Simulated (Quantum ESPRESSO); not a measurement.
**Sr2Fe2S2OF2: which magnetic order is lowest**

Does Sr2Fe2S2OF2 prefer parallel or opposed moments, or none?

Method: PBE with U = 4.5 eV on Fe d (ortho-atomic projectors); plane waves with GBRV 1.5 PBE potentials, no spin-orbit coupling, in Quantum ESPRESSO 7.5.

Most raw output is cut from this account.

## 1. The starting structure

Symmetry: I4/mmm, No. 139, tetragonal system. The conventional cell has a = 4.040 Å, b = 4.040 Å, c = 17.998 Å, α = 90.00°, β = 90.00°, γ = 90.00°. Nearest to Sr lie 4 F at 2.47 Å and 1 O at 3.08 Å and 4 S at 3.18 Å. Nearest to Fe lie 2 O at 2.02 Å and 4 S at 2.63 Å. S has 4 Fe at 2.63 Å and 4 Sr at 3.18 Å nearest. O has 4 Fe at 2.02 Å and 2 Sr at 3.08 Å nearest. F has 4 Sr at 2.47 Å nearest. Farther neighbours and most contacts between anions are not listed.

The cell comes from the Crystallography Open Database.

## 2. Run 1 (ferro ++)

The signs are those of the starting moments on the seeded atoms, the atoms that are given a moment.

pw.in reads:

```
&CONTROL
  calculation = 'scf'
  prefix = 'pwscf'
  outdir = './tmp'
  pseudo_dir = './pseudo'
  disk_io = 'nowf'
/
&SYSTEM
  ibrav = 0
  celldm(1) = 8
  nat = 9
  ntyp = 5
  ecutwfc = 40
  ecutrho = 280
  nbnd = 59
  occupations = 'smearing'
  smearing = 'fd'
  degauss = 0.00367493
  nspin = 2
  starting_magnetization(1) = 0
  starting_magnetization(2) = 0.25
  starting_magnetization(3) = 0
  starting_magnetization(4) = 0
  starting_magnetization(5) = 0
/
&ELECTRONS
  conv_thr = 1.8d-08
  electron_maxstep = 150
  mixing_beta = 0.3
/
ATOMIC_SPECIES
Sr     87.6200 sr_pbe_v1.uspp.F.UPF
Fe     55.8450 fe_pbe_v1.5.uspp.F.UPF
S      32.0600 s_pbe_v1.4.uspp.F.UPF
O      15.9990 o_pbe_v1.2.uspp.F.UPF
F      18.9984 f_pbe_v1.4.uspp.F.UPF
CELL_PARAMETERS alat
  -0.4771558464680    0.4771558464680    2.1257056744384
   0.4771558464680   -0.4771558464680    2.1257056744384
   0.4771558464680    0.4771558464680   -2.1257056744384
ATOMIC_POSITIONS crystal
Sr      0.6710000000    0.6710000000    0.0000000000
Sr      0.3290000000    0.3290000000    0.0000000000
Fe      0.0000000000    0.5000000000    0.5000000000
Fe      0.5000000000    0.0000000000    0.5000000000
S       0.0938100000    0.0938100000    0.0000000000
S       0.9061900000    0.9061900000    0.0000000000
O       0.5000000000    0.5000000000    0.0000000000
F       0.2500000000    0.7500000000    0.5000000000
F       0.7500000000    0.2500000000    0.5000000000
K_POINTS automatic
8 8 8 0 0 0
HUBBARD {ortho-atomic}
U Fe-3d 4.5000
```

Launch:

```
OMP_NUM_THREADS=1 mpirun -n 4 pw.x -nk 4 -in pw.in > pw.out
```

The job ended after 16 min (4 MPI ranks of Arm Neoverse V1, shared host; peak memory 1.9 GiB).

Spin moment in the atom's sphere by atom:

```tsv
atom	spin moment in the atom's sphere (μB)
Sr1	0.01
Sr2	0.01
Fe3	3.35
Fe4	3.35
S5	0.12
S6	0.12
O7	0.19
F8	0.00
F9	0.00
```

This step gave:

- smearing term TS: 3.28e-8 eV
- magnetization: 8 μB
- absolute magnetization: 8.041 μB
- final state: ferromagnetic

Spin density in the ac plane of the conventional cell at fractional y = 0.000, with atoms of Sr and Fe and S and O and F within 0.2 Å of it.

Ten even steps from '_' (0.0 e/Å³) to '@' (3.9 e/Å³), each cell a mean:
```
__________..++++--__________
____________________________
____________________________
____________________________
____________________________
____________________________
____________________________
____________________________
____________________________
____________________________
____________________________
__________--@@@@##..________
__________::++++==..________
____________________________
____________________________
____________________________
____________________________
____________________________
____________________________
____________________________
____________________________
____________________________
____________________________
__________::##@@==..________
```
Columns run along a (4.0 Å), rows up along c (18.0 Å), edges of the conventional cell, whose origin can differ from the input's. Atoms in or near the plane, at fractional coordinates: Sr at (0.00, 0.67), Sr at (0.00, 0.33), Fe at (0.50, 0.00), Fe at (0.50, 0.50), S at (0.00, 0.09), S at (0.00, 0.91), O at (0.00, 0.50), F at (0.50, 0.25), F at (0.50, 0.75).

Valence density in the ac plane of the conventional cell at fractional y = 0.000, with atoms of Sr and Fe and S and O and F within 0.2 Å of it. It is the smooth field of the valence electrons, not physical close to the nuclei.

Ten steps, logarithmic in the rise over the least value, from '0' (0 e/Å³) to '9' (16 e/Å³), each cell a mean:
```
22123689852122
44332112112344
44431100012343
32210000001123
00000122110000
00013588742000
43212577642223
15531111112454
55421000001355
11000000000011
22111133211112
76423799952357
65423689842346
11000112110011
32100000000122
45531000001455
45531122112455
22113588742112
00002577641000
00000011100000
33211000001233
43432100012343
33322233222333
11123799952111
```
Columns run along a (4.0 Å), rows up along c (18.0 Å), edges of the conventional cell, whose origin can differ from the input's. Atoms in or near the plane, at fractional coordinates: Sr at (0.00, 0.67), Sr at (0.00, 0.33), Fe at (0.50, 0.00), Fe at (0.50, 0.50), S at (0.00, 0.09), S at (0.00, 0.91), O at (0.00, 0.50), F at (0.50, 0.25), F at (0.50, 0.75).

## 3. Start 2: antiferro +−

Edit pw.in of step 2 so:

```diff
@@ -11,6 +11,6 @@
   nat = 9
-  ntyp = 5
+  ntyp = 6
   ecutwfc = 40
   ecutrho = 280
-  nbnd = 59
+  nbnd = 55
   occupations = 'smearing'
@@ -21,5 +21,6 @@
   starting_magnetization(2) = 0.25
-  starting_magnetization(3) = 0
+  starting_magnetization(3) = -0.25
   starting_magnetization(4) = 0
   starting_magnetization(5) = 0
+  starting_magnetization(6) = 0
 /
@@ -32,3 +33,4 @@
 Sr     87.6200 sr_pbe_v1.uspp.F.UPF
-Fe     55.8450 fe_pbe_v1.5.uspp.F.UPF
+Fe1    55.8450 fe_pbe_v1.5.uspp.F.UPF
+Fe2    55.8450 fe_pbe_v1.5.uspp.F.UPF
 S      32.0600 s_pbe_v1.4.uspp.F.UPF
@@ -43,4 +45,4 @@
 Sr      0.3290000000    0.3290000000    0.0000000000
-Fe      0.0000000000    0.5000000000    0.5000000000
-Fe      0.5000000000    0.0000000000    0.5000000000
+Fe1     0.0000000000    0.5000000000    0.5000000000
+Fe2     0.5000000000    0.0000000000    0.5000000000
 S       0.0938100000    0.0938100000    0.0000000000
@@ -53,2 +55,3 @@
 HUBBARD {ortho-atomic}
-U Fe-3d 4.5000
+U Fe1-3d 4.5000
+U Fe2-3d 4.5000
```

Wall time 28 min (4 MPI ranks); peak memory 2.3 GiB.

Spin moment in the atom's sphere by atom:

```tsv
atom	spin moment in the atom's sphere (μB)
Sr1	0.00
Sr2	0.00
Fe3	3.32
Fe4	-3.32
S5	0.00
S6	0.00
O7	0.00
F8	0.00
F9	0.00
```

Numbers from this step:

| Item | Value |
| --- | --- |
| smearing term TS | 1.38e-11 eV |
| magnetization | 0 μB |
| absolute magnetization | 7.589 μB |
| final state | antiferromagnetic |

Spin density in the ac plane of the conventional cell at fractional y = 0.000, with atoms of Sr and Fe and S and O and F within 0.2 Å of it.

Values in e/Å³, 24 rows by 14 columns, each cell a mean:
```
 0.0  0.0  0.0  0.0  0.1  0.7  1.9  2.0  1.4  0.4  0.1  0.0  0.0  0.0
 0.0  0.0  0.0  0.0  0.0  0.0  0.0  0.0  0.0  0.0  0.0  0.0  0.0  0.0
 0.0  0.0  0.0  0.0  0.0  0.0  0.0  0.0  0.0  0.0  0.0  0.0  0.0  0.0
 0.0  0.0  0.0  0.0  0.0  0.0  0.0  0.0  0.0  0.0  0.0  0.0  0.0  0.0
 0.0  0.0  0.0  0.0  0.0  0.0  0.0  0.0  0.0  0.0  0.0  0.0  0.0  0.0
 0.0  0.0  0.0  0.0  0.0  0.0  0.0  0.0  0.0  0.0  0.0  0.0  0.0  0.0
 0.0  0.0  0.0  0.0  0.0  0.0  0.0  0.0  0.0  0.0  0.0  0.0  0.0  0.0
 0.0  0.0  0.0  0.0  0.0  0.0  0.0  0.0  0.0  0.0  0.0  0.0  0.0  0.0
 0.0  0.0  0.0  0.0  0.0  0.0  0.0  0.0  0.0  0.0  0.0  0.0  0.0  0.0
 0.0  0.0  0.0  0.0  0.0  0.0  0.0  0.0  0.0  0.0  0.0  0.0  0.0  0.0
 0.0  0.0  0.0  0.0  0.0  0.0  0.0  0.0 -0.1  0.0  0.0  0.0  0.0  0.0
 0.0  0.0  0.0  0.0 -0.3 -1.3 -3.6 -3.8 -2.7 -0.7 -0.1  0.0  0.0  0.0
 0.0  0.0  0.0  0.0 -0.2 -0.8 -2.0 -2.0 -1.6 -0.5 -0.1  0.0  0.0  0.0
 0.0  0.0  0.0  0.0  0.0  0.0  0.0  0.0  0.0  0.0  0.0  0.0  0.0  0.0
 0.0  0.0  0.0  0.0  0.0  0.0  0.0  0.0  0.0  0.0  0.0  0.0  0.0  0.0
 0.0  0.0  0.0  0.0  0.0  0.0  0.0  0.0  0.0  0.0  0.0  0.0  0.0  0.0
 0.0  0.0  0.0  0.0  0.0  0.0  0.0  0.0  0.0  0.0  0.0  0.0  0.0  0.0
 0.0  0.0  0.0  0.0  0.0  0.0  0.0  0.0  0.0  0.0  0.0  0.0  0.0  0.0
 0.0  0.0  0.0  0.0  0.0  0.0  0.0  0.0  0.0  0.0  0.0  0.0  0.0  0.0
 0.0  0.0  0.0  0.0  0.0  0.0  0.0  0.0  0.0  0.0  0.0  0.0  0.0  0.0
 0.0  0.0  0.0  0.0  0.0  0.0  0.0  0.0  0.0  0.0  0.0  0.0  0.0  0.0
 0.0  0.0  0.0  0.0  0.0  0.0  0.0  0.0  0.0  0.0  0.0  0.0  0.0  0.0
 0.0  0.0  0.0  0.0  0.0  0.1  0.1  0.0  0.1  0.0  0.0  0.0  0.0  0.0
 0.0  0.0  0.0  0.0  0.1  0.8  2.9  3.6  1.9  0.4  0.1  0.0  0.0  0.0
```
Columns run along a (4.0 Å), rows up along c (18.0 Å), edges of the conventional cell, whose origin can differ from the input's. Atoms in or near the plane, at fractional coordinates: Sr at (0.00, 0.67), Sr at (0.00, 0.33), Fe at (0.50, 0.00), Fe at (0.50, 0.50), S at (0.00, 0.09), S at (0.00, 0.91), O at (0.00, 0.50), F at (0.50, 0.25), F at (0.50, 0.75).

Valence density in the ac plane of the conventional cell at fractional y = 0.000, with atoms of Sr and Fe and S and O and F within 0.2 Å of it. It is the smooth field of the valence electrons, not physical close to the nuclei.

Values in e/Å³, 24 rows by 14 columns, each cell a mean:
```
 0  0  0  0  1  3  9 12  7  2  0  0  0  0
 1  1  1  1  0  0  0  0  0  0  0  1  1  1
 1  1  1  1  0  0  0  0  0  0  0  1  1  1
 1  0  0  0  0  0  0  0  0  0  0  0  0  1
 0  0  0  0  0  0  0  0  0  0  0  0  0  0
 0  0  0  0  1  2  6  8  5  1  0  0  0  0
 1  1  0  0  0  2  4  5  3  1  0  0  1  1
 0  2  2  1  0  0  0  0  0  0  0  1  2  1
 2  2  1  0  0  0  0  0  0  0  0  1  2  2
 0  0  0  0  0  0  0  0  0  0  0  0  0  0
 0  0  0  0  0  0  1  1  0  0  0  0  0  0
 5  3  1  1  1  5 14 16 10  2  0  1  2  4
 4  2  1  0  1  3  9 12  7  1  0  1  1  3
 0  0  0  0  0  0  0  0  0  0  0  0  0  0
 1  0  0  0  0  0  0  0  0  0  0  0  0  0
 1  2  2  1  0  0  0  0  0  0  0  1  2  2
 1  2  2  1  0  0  0  0  0  0  0  1  2  2
 0  0  0  0  1  2  6  8  5  1  0  0  0  0
 0  0  0  0  0  2  4  5  3  1  0  0  0  0
 0  0  0  0  0  0  0  0  0  0  0  0  0  0
 1  1  0  0  0  0  0  0  0  0  0  0  1  1
 1  1  1  1  0  0  0  0  0  0  0  1  1  1
 1  1  1  0  0  0  1  1  0  0  0  1  1  1
 0  0  0  0  1  5 14 16 11  2  0  0  0  0
```
Columns run along a (4.0 Å), rows up along c (18.0 Å), edges of the conventional cell, whose origin can differ from the input's. Atoms in or near the plane, at fractional coordinates: Sr at (0.00, 0.67), Sr at (0.00, 0.33), Fe at (0.50, 0.00), Fe at (0.50, 0.50), S at (0.00, 0.09), S at (0.00, 0.91), O at (0.00, 0.50), F at (0.50, 0.25), F at (0.50, 0.75).

## 4. Run 3, typed as no spin polarisation

Edit pw.in of step 3 so:

```diff
@@ -11,3 +11,3 @@
   nat = 9
-  ntyp = 6
+  ntyp = 5
   ecutwfc = 40
@@ -18,9 +18,2 @@
   degauss = 0.00367493
-  nspin = 2
-  starting_magnetization(1) = 0
-  starting_magnetization(2) = 0.25
-  starting_magnetization(3) = -0.25
-  starting_magnetization(4) = 0
-  starting_magnetization(5) = 0
-  starting_magnetization(6) = 0
 /
@@ -33,4 +26,3 @@
 Sr     87.6200 sr_pbe_v1.uspp.F.UPF
-Fe1    55.8450 fe_pbe_v1.5.uspp.F.UPF
-Fe2    55.8450 fe_pbe_v1.5.uspp.F.UPF
+Fe     55.8450 fe_pbe_v1.5.uspp.F.UPF
 S      32.0600 s_pbe_v1.4.uspp.F.UPF
@@ -45,4 +37,4 @@
 Sr      0.3290000000    0.3290000000    0.0000000000
-Fe1     0.0000000000    0.5000000000    0.5000000000
-Fe2     0.5000000000    0.0000000000    0.5000000000
+Fe      0.0000000000    0.5000000000    0.5000000000
+Fe      0.5000000000    0.0000000000    0.5000000000
 S       0.0938100000    0.0938100000    0.0000000000
@@ -55,3 +47,2 @@
 HUBBARD {ortho-atomic}
-U Fe1-3d 4.5000
-U Fe2-3d 4.5000
+U Fe-3d 4.5000
```

The job ended after 8.2 min (4 MPI ranks; peak memory 1.1 GiB; 33 min of CPU time).

This step gave:

* smearing term TS: 3.92e-8 eV
* final state: non-magnetic (no spin polarisation)

## 5. Energies of the orders

An order is kept where moments of 0.15 μB or more survive with the typed signs; meshes match where a doubled cell samples the same k points as the first cell.

Orders:

```tsv
start	final state	typed order kept	energy over the lowest (meV a seeded atom)	largest site moment (μB)	net moment (μB a cell of the first run)	mesh matched	CPU time (s)
ferro ++	ferromagnetic	yes	60.58	3.351	8	yes	3876
antiferro +-	antiferromagnetic	yes	0	3.322	0	yes	6657
no spin polarisation	non-magnetic	-	2167	0	0	yes	1973
```

## 6. Occupations of the corrected shells in the lowest state

Occupations of the Hubbard shells:

```tsv
block	type	shell	spin	electrons	occupation numbers
3	Fe1	3d	up	4.91	0.973 0.979 0.981 0.986 0.991
3	Fe1	3d	down	1.248	0.036 0.042 0.091 0.136 0.943
4	Fe2	3d	up	1.248	0.036 0.042 0.091 0.136 0.943
4	Fe2	3d	down	4.91	0.973 0.979 0.981 0.986 0.991
```

## 7. Summary of results

| Property | Result |
| --- | --- |
| lowest state found | antiferromagnetic (from antiferro +-) |
| largest site moment | 3.32 μB |
| next state with moments | ferromagnetic, 60.6 meV a seeded atom higher |
| state without moments (under the same U) | 2167 meV a seeded atom higher |

**Reading.** Under a U the spinless run pays the Hubbard penalty of a partly filled shell, so its energy overstates what forming the moments gains. Only these 3 starts were compared; other wavevectors, canted and longer-period orders were not.

[Logs and program files are shortened in this print: banners, set-up blocks, solver, clock and traceback lines can be left out without a mark of their own.]

[Logs are printed without paths, hosts, clocks, repeated set-up lines and the standing remarks that a program may print on its own settings, such as how far it seeks lower states.]

[Hosts, paths, dates, database ids (printed as entryN), source tags and the programs' standing remarks are cut or masked in the printed files.]

[Where a cell is said to come from a database of computed structures, the database is the Materials Project.]
